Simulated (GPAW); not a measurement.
# How little is enough? Convergence of the optics of AlP

Aim: the k-mesh of the sum at mesh points that the static response and the spectrum of AlP need.

Program: GPAW 26.7.0. Level of theory: DFT, PBE, plane-wave PAW (GPAW data sets), scalar-relativistic, RPA, optical limit. Results are calculated unless marked as measured.

The database entry behind the starting cell differs from later determinations by our own check (0.1 to 0.3 % short, probably kX units), so it need not match the best structure at ambient conditions.

## Step 1: The starting structure

It takes space group F-43m (No. 216, cubic). The conventional cell has a = 5.451 Å, b = 5.451 Å, c = 5.451 Å, α = 90.00°, β = 90.00°, γ = 90.00°. Nearest to P lie 4 Al at 2.36 Å. Nearest to Al lie 4 P at 2.36 Å. Farther neighbours are not listed.

## Step 2: Ground state

First the ground state: is it a metal or has it a gap?

The input, gs.py:

```python
from ase import Atoms
from ase.dft.bandgap import bandgap
from gpaw import GPAW, PW, FermiDirac

atoms = Atoms(['P', 'Al'],
              cell=[[0.000000000000, 2.725500000000, 2.725500000000],
                    [2.725500000000, 0.000000000000, 2.725500000000],
                    [2.725500000000, 2.725500000000, 0.000000000000]],
              scaled_positions=[[0.750000000000, 0.750000000000, 0.750000000000],
                                [0.000000000000, 0.000000000000, 0.000000000000]],
              pbc=[True, True, True])
atoms.calc = GPAW(mode=PW(550), xc='PBE', kpts={'size': (8, 8, 8), 'gamma': True},
                  occupations=FermiDirac(0.05), maxiter=150, txt='gs.txt')
print('energy (eV)', atoms.get_potential_energy())
print('Fermi level (eV)', atoms.calc.get_fermi_level())
print('valence electrons', atoms.calc.get_number_of_electrons())
print('gap (eV)', bandgap(atoms.calc, output=None)[0])
print('direct gap (eV)', bandgap(atoms.calc, direct=True, output=None)[0])
atoms.calc.write('gs.gpw')
```

Command:

```sh
$ OMP_NUM_THREADS=1 python gs.py
```

Numbers of over 12 decimals in the logs are rounded to 6 here.

Output:

```text
__  _  _
 | _ |_)|_||  |
 |__||  | ||/\| - 26.7.0

Versions:
  Python: 3.12.14
  ASE:    3.29.0
  Numpy:  2.5.5
  Scipy:  1.18.1
  Libxc:  7.0.0

Input parameters:
  mode=PW(ecut=550.0),
  kpts=MonkhorstPack(size=(8, 8, 8), gamma=True),
  maxiter=150,
  occupations=Occupations(name='fermi-dirac', width=0.05, fixmagmom=False),
  xc=XC(name='PBE')

Diagonalizing LCAO Hamiltonian
Converting LCAO to pw mode

[...]
|          6 |         8.861 |     0.000 |
|          7 |         8.861 |     0.000 |

Gap: 1.567 eV
Transition (v -> c):
  (s=0, k=0, n=3, [0.00, 0.00, 0.00]) -> (s=0, k=24, n=4, [0.50, 0.50, 0.00])
Direct/indirect transitions are different
Direct gap: 3.343 eV
Transition at: (s=0, k=0, n=3, [0.00, 0.00, 0.00])

--- standard output ---
energy (eV) -10.325392
Fermi level (eV) 5.090364
valence electrons 8.0
gap (eV) 1.567158
direct gap (eV) 3.343339
[key lines of the parts left out:]
Converged in 8 steps
Free energy:     -10.325392
dipole moment: (-6.405846, -6.405846, -6.405846)  # |e|*Ang
```

Wall time 6.9 s (1 thread of Arm Neoverse V1, shared host); peak memory 0.14 GiB.

There is a gap, 1.57 eV on this mesh (points off the mesh can give less), so no carriers' term is needed.

## Step 3: Bands for the response

At the fixed density, many empty bands are solved on the mesh of the response, since the spectrum sums over them.

The input, nscf.py:

```python
from ase.dft.bandgap import bandgap
from gpaw import GPAW, FermiDirac

calc = GPAW('gs.gpw').fixed_density(kpts={'size': (13, 13, 13), 'gamma': True}, nbands=34, convergence={'bands': 28},
                                    occupations=FermiDirac(0.001), txt='nscf.txt')
print('gap (eV)', bandgap(calc, output=None)[0])
print('direct gap (eV)', bandgap(calc, direct=True, output=None)[0])
print('top band over the Fermi level (eV)', min(calc.get_eigenvalues(kpt=k)[27] for k in range(len(calc.get_ibz_k_points()))) - calc.get_fermi_level())
calc.write('full.gpw', mode='all')
```

Command:

```sh
$ OMP_NUM_THREADS=1 python nscf.py
```

Output:

```text
Diagonalizing LCAO Hamiltonian
Converting LCAO to pw mode
convergence criteria:
- Maximum integral of absolute [eigenst]ate change: 4e-08 eV^2 / valence electron
maximum number of iterations: 150

SCF iterations
|iter     |      energy | eigst |  dens |
|iter:   1||             | +3.66 |       |
|iter:   2||             | +1.95 |       |
|iter:   3||             | -0.01 |       |
[...]
|iter:   8||             | -6.26 |       |
|iter:   9||             | -7.03 |       |
|iter:  10||             | -7.62c|       |
SCF steps: 10
  __  _  _
 | _ |_)|_||  |
 |__||  | ||/\| - 26.7.0

Versions:
  Python: 3.12.14
  ASE:    3.29.0
  Numpy:  2.5.5
  Scipy:  1.18.1
  Libxc:  7.0.0

Input parameters:
  mode=PW(ecut=550.0),
  convergence={'bands': 28},
  gpts=array([21, 21, 21]),
  kpts=MonkhorstPack(size=(13, 13, 13), gamma=True),
  maxiter=150,
  nbands=34,
  occupations=Occupations(name='fermi-dirac', width=0.001, fixmagmom=False),
  parallel={},
  xc=XC(name='PBE')

--- standard output ---
gap (eV) 1.605242
direct gap (eV) 3.343339
top band over the Fermi level (eV) 29.688657
```

Run time: 68 s. Hardware: 1 thread; peak memory 0.21 GiB.

## Step 4: Dielectric function, RPA

Local fields let the induced charge screen the field inside the cell, which as a rule lowers ε, most along directions where the density is uneven.

The input, df.py:

```python
from gpaw.response.df import DielectricFunction

df = DielectricFunction('full.gpw', frequencies={'type': 'nonlinear', 'domega0': 0.03, 'omega2': 8},
                        ecut=70,
                        eta=0.12,
                        nbands=28,
                        txt='df.txt')
for direction in ['x']:
    df.get_dielectric_function(xc='RPA', direction=direction, filename=f'df_{direction}.csv')
```

Command:

```sh
$ OMP_NUM_THREADS=1 python df.py
```

Output:

```text
Using integrator: PointIntegrator
NonLinearFrequencyDescriptor(from 0.000 to 47.973 eV, 460 points)
Nonperiodic BCs:  [False False False]
Using integrator: PointIntegrator
NonLinearFrequencyDescriptor(from 0.000 to 47.973 eV, 460 points)
Nonperiodic BCs:  [False False False]

Calculating chi0 body with:
    Ground state adapter containing:
    Number of spins: 1
    Number of kpoints: 2197
    Number of irreducible kpoints: 84
    Number of completely occupied states: 4
    Number of partially occupied states: 4

    Linear response parametrization:
    q_c: [0.0, 0.0, 0.0]
[...]
Calculating chi0 optical extensions with:
    Ground state adapter containing:
    Number of spins: 1
    Number of kpoints: 2197
    Number of irreducible kpoints: 84
    Number of completely occupied states: 4
    Number of partially occupied states: 4

    Linear response parametrization:
    Number of frequency points: 460
    Planewave cutoff: 70.0
    Number of bands: 28
    Number of planewaves: 59
    Broadening (eta): 0.12
Integrating chi0 head and wings.

Symmetries of q_c:
    Direct symmetries (Uq -> q): 24
    Indirect symmetries (TUq -> q): 24
In total 48 allowed symmetries.

84 groups of equivalent kpoints. 96.176604% reduction.

Integral kind: spectral function wings
```

Elapsed: 8.1 s, on 1 thread; peak memory 0.27 GiB.

Values under the direct gap are tails of Lorentzian lines. The Im ε, E ∥ x by photon energy; read off at these points:

```
photon energy (eV)  Im ε, E ∥ x
              0.00            0
              0.50       0.0317
              1.00       0.0681
              1.50        0.116
              2.00        0.190
              2.50        0.326
              3.00        0.668
              3.50         2.77
              4.00         12.2
              4.50         21.2
              4.61         23.5
              5.00         15.1
              5.50         12.1
              6.00         7.74
              6.50         6.90
              7.00         5.07
              7.50         4.52
              8.00         2.85
              8.50         3.06
              9.00         2.56
              9.50         1.96
             10.00         1.69
             10.50         1.37
             11.00         1.45
             11.50        0.771
             12.00        0.821
             12.50        0.603
             13.00        0.687
             13.50        0.429
```

The Im ε, E ∥ x has its highest peak at 4.61 eV. 

## Step 5: K-mesh of the sum at mesh points

A plain sum over mesh points converges slowly, because sharp features of the joint density of states are sampled at few places.

df.py is that of step 4.

Each run of this series follows a band step on its own mesh, and only the first axis is run.

```
k-mesh of the sum at mesh points  electronic dielectric constant ε∞, mean over x, y and z (by symmetry where fewer were run)  against the last (%)  curve against the last (%)     time  memory (GiB)
                           5×5×5                                                                                       9.028                +21.07                        51.6     12 s          0.26
                           6×6×6                                                                                       8.245                +10.56                        37.7     18 s          0.26
                           8×8×8                                                                                       7.655                 +2.66                        23.9     29 s          0.27
                           9×9×9                                                                                       7.554                 +1.31                        18.0     34 s          0.27
                        11×11×11                                                                                       7.481                 +0.32                        12.7     53 s          0.27
                        13×13×13                                                                                       7.463                 +0.08                         8.0     76 s          0.27
                        15×15×15                                                                                       7.458                 +0.02                         8.2  1.8 min          0.28
                        18×18×18                                                                                       7.457                 +0.00                         0.0  2.8 min          0.29
```

The curve's departure is the area between Im ε of a run and of the last, over the area under the last, as far as both reach. Times are for 1 thread of Arm Neoverse V1, shared host, the bands' step included.

The Im ε has structure finer than the step of the table below, so its rows give means over 0.5 eV, whole bins alone (the curve runs from 0 to 14.0 eV). Peaks (eV: height): 5×5×5 3.85: 24.2, 4.56: 40.5, 5.61: 13.2; 11×11×11 4.52: 21.4, 5.66: 15.2; 18×18×18 4.70: 23.1.

The runs together. The Im ε by photon energy; means over each step:

```
photon energy (eV)   5×5×5  11×11×11  18×18×18
               0.5  0.0480    0.0321    0.0317
               1.0   0.105    0.0693    0.0683
               1.5   0.185     0.119     0.117
               2.0   0.321     0.196     0.191
               2.5   0.618     0.342     0.329
               3.0    1.86     0.761     0.686
               3.5    11.9      3.76      2.99
               4.0    19.6      11.8      11.8
               4.5    28.8      19.0      20.9
               5.0    11.5      15.6      14.7
               5.5    9.66      12.9      11.5
               6.0    5.48      8.71      9.56
               6.5    3.20      6.41      6.50
               7.0    2.75      4.51      5.27
               7.5    3.91      4.50      4.02
               8.0    5.11      3.90      3.37
               8.5    5.54      2.52      2.65
               9.0    3.97      2.21      2.57
               9.5    1.91      2.04      1.96
              10.0   0.581      1.65      1.62
              10.5   0.787      1.62      1.54
              11.0    1.98      1.09      1.12
              11.5   0.674     0.921     0.954
              12.0   0.504     0.854     0.801
              12.5   0.671     0.697     0.667
              13.0   0.521     0.520     0.576
              13.5   0.478     0.439     0.525
```

From 11×11×11 on, the result stays within 1 % of the last run, at 32 % of its time. The curve still moves by 8 % between the last two runs.

## Step 6: Outcome

```json
{
 "k-mesh of the sum at mesh points": "11×11×11 (7.481, 53 s)"
}
```

What this shows: Settings that hold the static response within 1 %: k-mesh of the sum at mesh points: 11×11×11. The cheapest run is off by 21.1 %. The other settings weren't varied here. Convergence concerns the numerics only. Excitons and phonon-assisted transitions are missing; PBE gaps are as a rule too small, which pulls the onset down and ε∞ up. The sum runs over mesh points, so small or evenly spaced maxima can still be ripples of the mesh.

[Machine, clock and banner lines and Python warnings are left out of the logs.]

[Logs are printed without paths, hosts, clocks, repeated set-up lines and the standing remarks that a program may print on its own settings, such as how far it seeks lower states.]

[Hosts, paths, dates, database ids (printed as entryN), source tags and the programs' standing remarks are cut or masked in the printed files.]
